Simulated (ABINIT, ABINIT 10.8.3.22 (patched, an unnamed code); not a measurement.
# KI (Fm-3m): one start, several treatments of the self-energy

Wanted: the gap of KI (Fm-3m) under several approximations, with cost.

Main program and level: ABINIT 10.8.3.22 (patched build); PBE and many-body steps on it, plane waves.

## 1. Set-up

Symmetry: Fm-3m, No. 225, cubic system. Conventional cell: a = 7.066 Å, b = 7.066 Å, c = 7.066 Å, α = 90.00°, β = 90.00°, γ = 90.00°. Nearest to K lie 6 I at 3.53 Å. I has 6 K at 3.53 Å nearest. Farther neighbours and most contacts between anions are not listed.

The cell and positions come from the Crystallography Open Database and are kept as given unless a step says otherwise. Spin-orbit coupling is left out unless a step names it.

## 2. Empty states on the mesh, 2×2×2 mesh, 165 bands

This step: ABINIT 10.8.3.22 (patched build); DFT, PBE, plane waves, norm-conserving pseudopotentials.

The sums over transitions need many empty states on a uniform mesh; this step solves for them.

Input file run.abi:

```
acell 3*1.0 Angstrom
rprim 
  0.000000000000 3.532775000000 3.532775000000
  3.532775000000 0.000000000000 3.532775000000
  3.532775000000 3.532775000000 -0.000000000000
ntypat 2
znucl 19 53
natom 2
typat 1 2
xred 
  0.000000000000 0.000000000000 0.000000000000
  0.500000000000 0.500000000000 0.500000000000
pp_dirpath "pseudos"
pseudos "K.upf, I.upf"
ecut 33
ngkpt 2 2 2
nshiftk 1
shiftk 0 0 0
kptopt 1
chksymbreak 0
iscf -2
irdden 1
istwfk *1
nband 165
nbdbuf 14
tolwfr 1e-09
nstep 60
prtvol 0
indata_prefix "in"
outdata_prefix "out"
tmpdata_prefix "tmp"
```

Command:

```bash
$ abinit run.abi > log
```

Numbers of over 12 decimals in the logs are rounded to 6 here.

Output:

```text
.Version 10.8.3.22 of ABINIT. v10.8.2 released Aug 2026.

 Symmetries : space group Fm -3 m (#225); Bravais cF (face-center cubic)
[... echo of the input left out ...]
== DATASET  1 ==================================================================
-   mpi_nproc: 1, omp_nthreads: -1 (-1 if OMP is not activated)

--- !DatasetInfo
iteration_state: {dtset: 1, }
dimensions: {natom: 2, nkpt: 3, mband: 165, nsppol: 1, nspinor: 1, nspden: 1, mpw: 5434, }
cutoff_energies: {ecut:  33.0, pawecutdg:  -1.0, }
[...]
2.64419    2.70622    2.75167    2.75167    2.75167    2.76003    2.76003    2.76003
   2.76649    2.78865    2.78865    2.78865    2.84031    2.84031    2.84031    2.85643
   2.85643    2.85643    2.98282    2.98436    2.98548
 prteigrs : prtvol=0 or 1, do not print more k-points.

== END DATASET(S) ==============================================================
================================================================================

 -outvars: echo values of variables after computation  --------
            nband         165
             nkpt           3
          spgroup         225
 [... the other variables as echoed above ...]

 Calculation completed.
```

Run time: 81 s. Hardware: 1 MPI rank of Arm Neoverse V1, shared host; peak memory 0.13 GiB.

Numbers from this step:

- gap: 3.962 eV
- k of the valence top: 0, 0, 0
- k of the conduction bottom: 0, 0, 0
- least direct gap: 3.962 eV
- k points computed: 3
- lowest point of the top converged band, above the valence top: 74.9856 eV

On this mesh the gap is 3.962 eV.

The density comes from a self-consistent run that is not shown.

## 3. Screening, 2×2×2 mesh, 66 bands, screening to 114.3 eV

The RPA dielectric matrix is built and inverted for each q.

This step: RPA screening on PBE, plane waves, norm-conserving pseudopotentials.

Changes to run.abi since step 2:

```diff
@@ -20,10 +20,11 @@
 chksymbreak 0
-iscf -2
-irdden 1
 istwfk *1
-nband 165
-nbdbuf 14
-tolwfr 1e-09
-nstep 60
-prtvol 0
+occopt 1
+irdwfk 1
+optdriver 3
+nband 66
+ecuteps 4.2
+inclvkb 2
+awtr 1
+symchi 1
 indata_prefix "in"
```

Command:

```bash
$ abinit run.abi > log
```

Output:

```text
.Version 10.8.3.22 of ABINIT. v10.8.2 released Aug 2026.

 Symmetries : space group Fm -3 m (#225); Bravais cF (face-center cubic)
[... echo of the input left out ...]
== DATASET  1 ==================================================================
-   mpi_nproc: 1, omp_nthreads: -1 (-1 if OMP is not activated)

--- !DatasetInfo
iteration_state: {dtset: 1, }
dimensions: {natom: 2, nkpt: 3, mband: 66, nsppol: 1, nspinor: 1, nspden: 1, mpw: 5434, }
cutoff_energies: {ecut:  33.0, pawecutdg:  -1.0, }
electrons: {nelect:   1.60000000E+01, charge:   0.00000000E+00, occopt:   1.00000000E+00, tsmear:   1.00000000E-02, }

 SCREENING: Calculation of the susceptibility and dielectric matrices

 Based on a program developped by R.W. Godby, V. Olevano, G. Onida, and L. Reining.
 Incorporated in ABINIT by V. Olevano, G.-M. Rignanese, and M. Torrent.
.Using double precision arithmetic ; gwpc =  8

[... cell and pseudopotentials left out ...]
--------------------------------------------------------------------------------

 ==== K-mesh for the wavefunctions ====
 Number of points in the irreducible wedge :     3
[... list of points left out ...]
 Together with 48 symmetry operations and time-reversal symmetry
 yields     8 points in the full Brillouin Zone.

 ==== Q-mesh for the screening function ====
 Number of points in the irreducible wedge :     3
[... list of points left out ...]
 Together with 48 symmetry operations and time-reversal symmetry
 yields     8 points in the full Brillouin Zone.

 setmesh: FFT mesh size selected  =    36x   36x   36
          total number of points  =        46656

 vcoul_init : cutoff-mode = AUXILIARY_FUNCTION
 q-points for optical limit:   1
     1)      0.000010    0.000020    0.000030

- screening: taking advantage of time-reversal symmetry
- Maximum band index for partially occupied states nbvw = 8
- Remaining bands to be divided among processors   nbcw = 58
- Number of bands treated by each node ~58

 Number of electrons calculated from density =   16.0000; Expected =   16.0000
 average of density, n =  0.026887
 r_s =    2.0707
 omega_plasma =   15.8172 [eV]

 calculating chi0 at frequencies [eV] :
  1    0.000000E+00    0.000000E+00
  2    0.000000E+00    1.581715E+01

--------------------------------------------------------------------------------
  q-point number  1        q = ( 0.000000, 0.000000, 0.000000) [r.l.u.]
--------------------------------------------------------------------------------
[... chi0 elements left out ...]
 For q-point:  0.000010 0.000020 0.000030
  dielectric constant =   3.2003
  dielectric constant without local fields =   3.9057

  Average fulfillment of the sum rule on Im[epsilon] for q-point    1 :     67.73  [%]
[... wings left out ...]
  q-point number  2        q = ( 0.500000, 0.000000, 0.000000) [r.l.u.]
--------------------------------------------------------------------------------
[... chi0 elements left out ...]
  Average fulfillment of the sum rule on Im[epsilon] for q-point    2 :     76.50  [%]

 [... 1 further q-points ...]
```

Run time: 8.1 s. Hardware: 1 MPI rank; peak memory 0.25 GiB.

This step gave:

```
ε∞ with local fields, on this mesh, along the program's q direction : 3.200
the same without local fields                                       : 3.906
plasma frequency                                                    : 15.82 eV
plane waves in the screening matrix                                 : 259
```

Local fields lower ε∞ by 18 %. On a Γ-centred mesh this coarse the value itself is usually too large, while a short band sum pulls it down.

## 4. G0W0, Godby-Needs plasmon pole

The self-energy is evaluated for the states that the input lists, and the levels follow from it, in one-shot runs by the linearised quasiparticle equation.

This step: G0W0 on PBE, plane waves, norm-conserving pseudopotentials.

Changes to run.abi since step 3:

```diff
@@ -23,8 +23,15 @@
 irdwfk 1
-optdriver 3
+optdriver 4
 nband 66
+gwcalctyp 0
+ecutsigx 33
+symsigma 1
+nkptgw 1
+kptgw 
+  0.0000000000 0.0000000000 0.0000000000
+bdgw 
+  6 12
 ecuteps 4.2
-inclvkb 2
-awtr 1
-symchi 1
+irdscr 1
+ppmodel 1
 indata_prefix "in"
```

Command:

```bash
$ abinit run.abi > log
```

Output:

```text
.Version 10.8.3.22 of ABINIT. v10.8.2 released Aug 2026.

 Symmetries : space group Fm -3 m (#225); Bravais cF (face-center cubic)
[... echo of the input left out ...]
== DATASET  1 ==================================================================
-   mpi_nproc: 1, omp_nthreads: -1 (-1 if OMP is not activated)

--- !DatasetInfo
iteration_state: {dtset: 1, }
dimensions: {natom: 2, nkpt: 3, mband: 66, nsppol: 1, nspinor: 1, nspden: 1, mpw: 5434, }
cutoff_energies: {ecut:  33.0, pawecutdg:  -1.0, }
electrons: {nelect:   1.60000000E+01, charge:   0.00000000E+00, occopt:   1.00000000E+00, tsmear:   1.00000000E-02, }

 SIGMA: Calculation of the GW corrections

 Based on a program developped by R.W. Godby, V. Olevano, G. Onida, and L. Reining.
 Incorporated in ABINIT by V. Olevano, G.-M. Rignanese, and M. Torrent.
.Using double precision arithmetic ; gwpc =  8

[... cell and pseudopotentials left out ...]
--------------------------------------------------------------------------------

 ==== K-mesh for the wavefunctions ====
 Number of points in the irreducible wedge :     3
[... list of points left out ...]
 Together with 48 symmetry operations and time-reversal symmetry
 yields     8 points in the full Brillouin Zone.

 ==== Q-mesh for screening function ====
 Number of points in the irreducible wedge :     3
[... list of points left out ...]
 Together with 48 symmetry operations and time-reversal symmetry
 yields     8 points in the full Brillouin Zone.

 vcoul_init : cutoff-mode = AUXILIARY_FUNCTION
 q-points for optical limit:   1
     1)      0.000010    0.000020    0.000030
 setmesh: FFT mesh size selected  =    50x   50x   50
          total number of points  =       125000

 Number of electrons calculated from density =   16.0000; Expected =   16.0000
 average of density, n =  0.026887
 r_s =    2.0707
 omega_plasma =   15.8172 [eV]

 === KS Band Gaps ===
  >>>> For spin  1
   Minimum direct gap =   3.9625 [eV], located at k-point      :   0.0000  0.0000  0.0000
   Fundamental gap    =   3.9625 [eV], Top of valence bands at :   0.0000  0.0000  0.0000
                                       Bottom of conduction at :   0.0000  0.0000  0.0000
 SIGMA fundamental parameters:
 PLASMON POLE MODEL  1
 number of plane-waves for SigmaX                 5329
 number of plane-waves for SigmaC and W            259
 number of plane-waves for wavefunctions          5329
 number of bands                                    66
 number of independent spin polarizations            1
 number of spinorial components                      1
 number of k-points in IBZ                           3
 number of q-points in IBZ                           3
 number of symmetry operations                      48
 number of k-points in BZ                            8
 number of q-points in BZ                            8
 number of frequencies for dSigma/dE                 9
 frequency step for dSigma/dE [eV]                0.25
 number of omega for Sigma on real axis              0
 max omega for Sigma on real axis  [eV]           0.00
 zcut for avoiding poles [eV]                     0.10

 EPSILON^-1 parameters (SCR file):
 dimension of the eps^-1 matrix on file            259
 dimension of the eps^-1 matrix used               259
 number of plane-waves for wavefunctions          5329
 number of bands                                    66
 number of q-points in IBZ                           3
 number of frequencies                               2
 number of real frequencies                          1
 number of imag frequencies                          1

 matrix elements of self-energy operator (all in [eV])

 Perturbative Calculation

--- !SelfEnergy_ee
iteration_state: {dtset: 1, }
kpoint     : [   0.000,    0.000,    0.000, ]
spin       : 1
KS_gap     :    3.962
QP_gap     :    5.656
Delta_QP_KS:    1.694
data: !SigmaeeData |
     Band     E0 <VxcDFT>   SigX SigC(E0)      Z dSigC/dE  Sig(E)    E-E0       E
        6   0.119 -11.197 -13.900   1.618   0.816  -0.226 -12.081  -0.884  -0.766
        7   0.119 -11.197 -13.900   1.618   0.816  -0.226 -12.081  -0.884  -0.766
        8   0.119 -11.197 -13.900   1.618   0.816  -0.226 -12.081  -0.884  -0.766
        9   4.081  -6.337  -2.612  -2.772   0.850  -0.176  -5.527   0.809   4.890
       10   6.624  -7.721  -3.357  -2.748   0.845  -0.183  -6.354   1.366   7.990
       11   6.624  -7.721  -3.357  -2.748   0.845  -0.183  -6.354   1.366   7.990
       12   6.624  -7.721  -3.357  -2.748   0.845  -0.183  -6.354   1.366   7.990

== END DATASET(S) ==============================================================
================================================================================

 -outvars: echo values of variables after computation  --------
           etotal      0.0000000000E+00
            nband          66
             nkpt           3
          spgroup         225
 [... the other variables as echoed above ...]

 Calculation completed.
```

It took 7.7 s on 1 MPI rank; peak memory 0.27 GiB.

This step gave:

| Item | Value |
| --- | --- |
| G0W0 gap on the points computed | 5.656 eV |
| starting gap on the mesh | 3.962 eV |
| k of the valence top | 0, 0, 0 |
| k of the conduction bottom | 0, 0, 0 |
| Z at the valence top | 0.816 |
| Z at the conduction bottom | 0.85 |
| least direct G0W0 gap on the computed points | 5.656 eV |

The gap on the mesh goes from 3.96 eV to 5.66 eV, a correction of +1.69 eV.

## 5. G0W0, von der Linden-Horsch plasmon pole

Changes to run.abi since step 4:

```diff
@@ -35,3 +35,3 @@
 irdscr 1
-ppmodel 1
+ppmodel 3
 indata_prefix "in"
```

Command:

```bash
$ abinit run.abi > log
```

Output:

```text
.Version 10.8.3.22 of ABINIT. v10.8.2 released Aug 2026.

 Symmetries : space group Fm -3 m (#225); Bravais cF (face-center cubic)
[... echo of the input left out ...]
== DATASET  1 ==================================================================
-   mpi_nproc: 1, omp_nthreads: -1 (-1 if OMP is not activated)

--- !DatasetInfo
iteration_state: {dtset: 1, }
dimensions: {natom: 2, nkpt: 3, mband: 66, nsppol: 1, nspinor: 1, nspden: 1, mpw: 5434, }
cutoff_energies: {ecut:  33.0, pawecutdg:  -1.0, }
electrons: {nelect:   1.60000000E+01, charge:   0.00000000E+00, occopt:   1.00000000E+00, tsmear:   1.00000000E-02, }

 SIGMA: Calculation of the GW corrections

 Based on a program developped by R.W. Godby, V. Olevano, G. Onida, and L. Reining.
 Incorporated in ABINIT by V. Olevano, G.-M. Rignanese, and M. Torrent.
.Using double precision arithmetic ; gwpc =  8

[... cell and pseudopotentials left out ...]
--------------------------------------------------------------------------------

 ==== K-mesh for the wavefunctions ====
 Number of points in the irreducible wedge :     3
[... list of points left out ...]
 Together with 48 symmetry operations and time-reversal symmetry
 yields     8 points in the full Brillouin Zone.

 ==== Q-mesh for screening function ====
 Number of points in the irreducible wedge :     3
[... list of points left out ...]
 Together with 48 symmetry operations and time-reversal symmetry
 yields     8 points in the full Brillouin Zone.

 vcoul_init : cutoff-mode = AUXILIARY_FUNCTION
 q-points for optical limit:   1
     1)      0.000010    0.000020    0.000030
 setmesh: FFT mesh size selected  =    50x   50x   50
          total number of points  =       125000

 Number of electrons calculated from density =   16.0000; Expected =   16.0000
[...]
number of q-points in BZ                            8
 number of frequencies for dSigma/dE                 9
 frequency step for dSigma/dE [eV]                0.25
 number of omega for Sigma on real axis              0
 max omega for Sigma on real axis  [eV]           0.00
 zcut for avoiding poles [eV]                     0.10

 EPSILON^-1 parameters (SCR file):
 dimension of the eps^-1 matrix on file            259
 dimension of the eps^-1 matrix used               259
 number of plane-waves for wavefunctions          5329
 number of bands                                    66
 number of q-points in IBZ                           3
 number of frequencies                               2
 number of real frequencies                          1
 number of imag frequencies                          1

 matrix elements of self-energy operator (all in [eV])

 Perturbative Calculation

--- !SelfEnergy_ee
iteration_state: {dtset: 1, }
kpoint     : [   0.000,    0.000,    0.000, ]
spin       : 1
KS_gap     :    3.962
QP_gap     :    5.741
Delta_QP_KS:    1.779
data: !SigmaeeData |
     Band     E0 <VxcDFT>   SigX SigC(E0)      Z dSigC/dE  Sig(E)    E-E0       E
        6   0.119 -11.197 -13.900   1.379   0.860  -0.163 -12.335  -1.138  -1.020
        7   0.119 -11.197 -13.900   1.379   0.860  -0.163 -12.335  -1.138  -1.020
        8   0.119 -11.197 -13.900   1.379   0.860  -0.163 -12.335  -1.138  -1.020
        9   4.081  -6.337  -2.612  -3.003   0.888  -0.126  -5.696   0.640   4.721
       10   6.624  -7.721  -3.357  -2.935   0.885  -0.130  -6.456   1.265   7.889
       11   6.624  -7.721  -3.357  -2.935   0.885  -0.130  -6.456   1.265   7.889
       12   6.624  -7.721  -3.357  -2.935   0.885  -0.130  -6.456   1.265   7.889

== END DATASET(S) ==============================================================
================================================================================

 -outvars: echo values of variables after computation  --------
           etotal      0.0000000000E+00
            nband          66
             nkpt           3
          spgroup         225
 [... the other variables as echoed above ...]

 Calculation completed.
```

Wall time 4.7 s (1 MPI rank); peak memory 0.26 GiB.

Numbers from this step:

| Quantity | Value |
| --- | --- |
| G0W0 gap on the points computed | 5.741 eV |
| starting gap on the mesh | 3.962 eV |
| k of the valence top | 0, 0, 0 |
| k of the conduction bottom | 0, 0, 0 |
| Z at the valence top | 0.86 |
| Z at the conduction bottom | 0.888 |
| least direct G0W0 gap on the computed points | 5.741 eV |

Against G0W0 in ABINIT (2×2×2 mesh, 66 bands, screening to 114.3 eV, Godby-Needs plasmon pole), the gap moves by +0.085 eV.

## 6. G0W0, Engel-Farid plasmon pole

Changes to run.abi since step 5:

```diff
@@ -35,3 +35,3 @@
 irdscr 1
-ppmodel 3
+ppmodel 4
 indata_prefix "in"
```

Command:

```bash
$ abinit run.abi > log
```

Output:

```text
.Version 10.8.3.22 of ABINIT. v10.8.2 released Aug 2026.

 Symmetries : space group Fm -3 m (#225); Bravais cF (face-center cubic)
[... echo of the input left out ...]
== DATASET  1 ==================================================================
-   mpi_nproc: 1, omp_nthreads: -1 (-1 if OMP is not activated)

--- !DatasetInfo
iteration_state: {dtset: 1, }
dimensions: {natom: 2, nkpt: 3, mband: 66, nsppol: 1, nspinor: 1, nspden: 1, mpw: 5434, }
cutoff_energies: {ecut:  33.0, pawecutdg:  -1.0, }
[...]
10   6.624  -7.721  -3.357  -2.785   0.847  -0.181  -6.384   1.337   7.961
       11   6.624  -7.721  -3.357  -2.785   0.847  -0.181  -6.384   1.337   7.961
       12   6.624  -7.721  -3.357  -2.785   0.847  -0.181  -6.384   1.337   7.961

== END DATASET(S) ==============================================================
================================================================================

 -outvars: echo values of variables after computation  --------
           etotal      0.0000000000E+00
            nband          66
             nkpt           3
          spgroup         225
 [... the other variables as echoed above ...]

 Calculation completed.
```

The job ended after 4.7 s (1 MPI rank; peak memory 0.26 GiB).

Numbers from this step:

```
G0W0 gap on the points computed              : 5.677 eV
starting gap on the mesh                     : 3.962 eV
k of the valence top                         : 0, 0, 0
k of the conduction bottom                   : 0, 0, 0
least direct G0W0 gap on the computed points : 5.677 eV
```

Against G0W0 in ABINIT (2×2×2 mesh, 66 bands, screening to 114.3 eV, Godby-Needs plasmon pole), the gap moves by +0.021 eV.

## 7. One-shot COHSEX

This step: one-shot COHSEX on PBE, plane waves, norm-conserving pseudopotentials.

Changes to run.abi since step 6:

```diff
@@ -25,3 +25,3 @@
 nband 66
-gwcalctyp 0
+gwcalctyp 7
 ecutsigx 33
@@ -35,3 +35,2 @@
 irdscr 1
-ppmodel 4
 indata_prefix "in"
```

Command:

```bash
$ abinit run.abi > log
```

Output:

```text
.Version 10.8.3.22 of ABINIT. v10.8.2 released Aug 2026.

 Symmetries : space group Fm -3 m (#225); Bravais cF (face-center cubic)
[... echo of the input left out ...]
== DATASET  1 ==================================================================
-   mpi_nproc: 1, omp_nthreads: -1 (-1 if OMP is not activated)

--- !DatasetInfo
iteration_state: {dtset: 1, }
dimensions: {natom: 2, nkpt: 3, mband: 66, nsppol: 1, nspinor: 1, nspden: 1, mpw: 5434, }
cutoff_energies: {ecut:  33.0, pawecutdg:  -1.0, }
[...]
10   6.624  -7.721  -3.357  -3.837   1.000   0.000  -7.194   0.527   7.151
       11   6.624  -7.721  -3.357  -3.837   1.000   0.000  -7.194   0.527   7.151
       12   6.624  -7.721  -3.357  -3.837   1.000   0.000  -7.194   0.527   7.151

== END DATASET(S) ==============================================================
================================================================================

 -outvars: echo values of variables after computation  --------
           etotal      0.0000000000E+00
            nband          66
             nkpt           3
          spgroup         225
 [... the other variables as echoed above ...]

 Calculation completed.
```

It took 2.9 s on 1 MPI rank; peak memory 0.2 GiB.

Numbers from this step:

```
quasiparticle gap on the points computed              : 6.82 eV
starting gap on the mesh                              : 3.962 eV
k of the valence top                                  : 0, 0, 0
k of the conduction bottom                            : 0, 0, 0
least direct quasiparticle gap on the computed points : 6.82 eV
```

Against G0W0 in ABINIT (2×2×2 mesh, 66 bands, screening to 114.3 eV, Godby-Needs plasmon pole), the gap moves by +1.164 eV.

[end of part 1 of 2]

[Paths, hosts, dates, memory and timing lines, banners, echoed tables and standing remarks are left out of the program output.]

[Logs are printed without paths, hosts, clocks, repeated set-up lines and the standing remarks that a program may print on its own settings, such as how far it seeks lower states.]

[Runs of the session that timed out or met a known fault of the program may be left out.]

[Hosts, paths, dates, database ids (printed as entryN), source tags and the programs' standing remarks are cut or masked in the printed files.]

[G0W0 gaps are taken among the corrected bands and points alone; a level outside them can change the order at an edge.]

[Where the unnamed code stands beside ABINIT at settings called matched, ABINIT's density can come from a denser mesh and the files from another edition; pairs whose starting gaps differed by over 0.03 eV were left out, so agreement reads better than it is.]
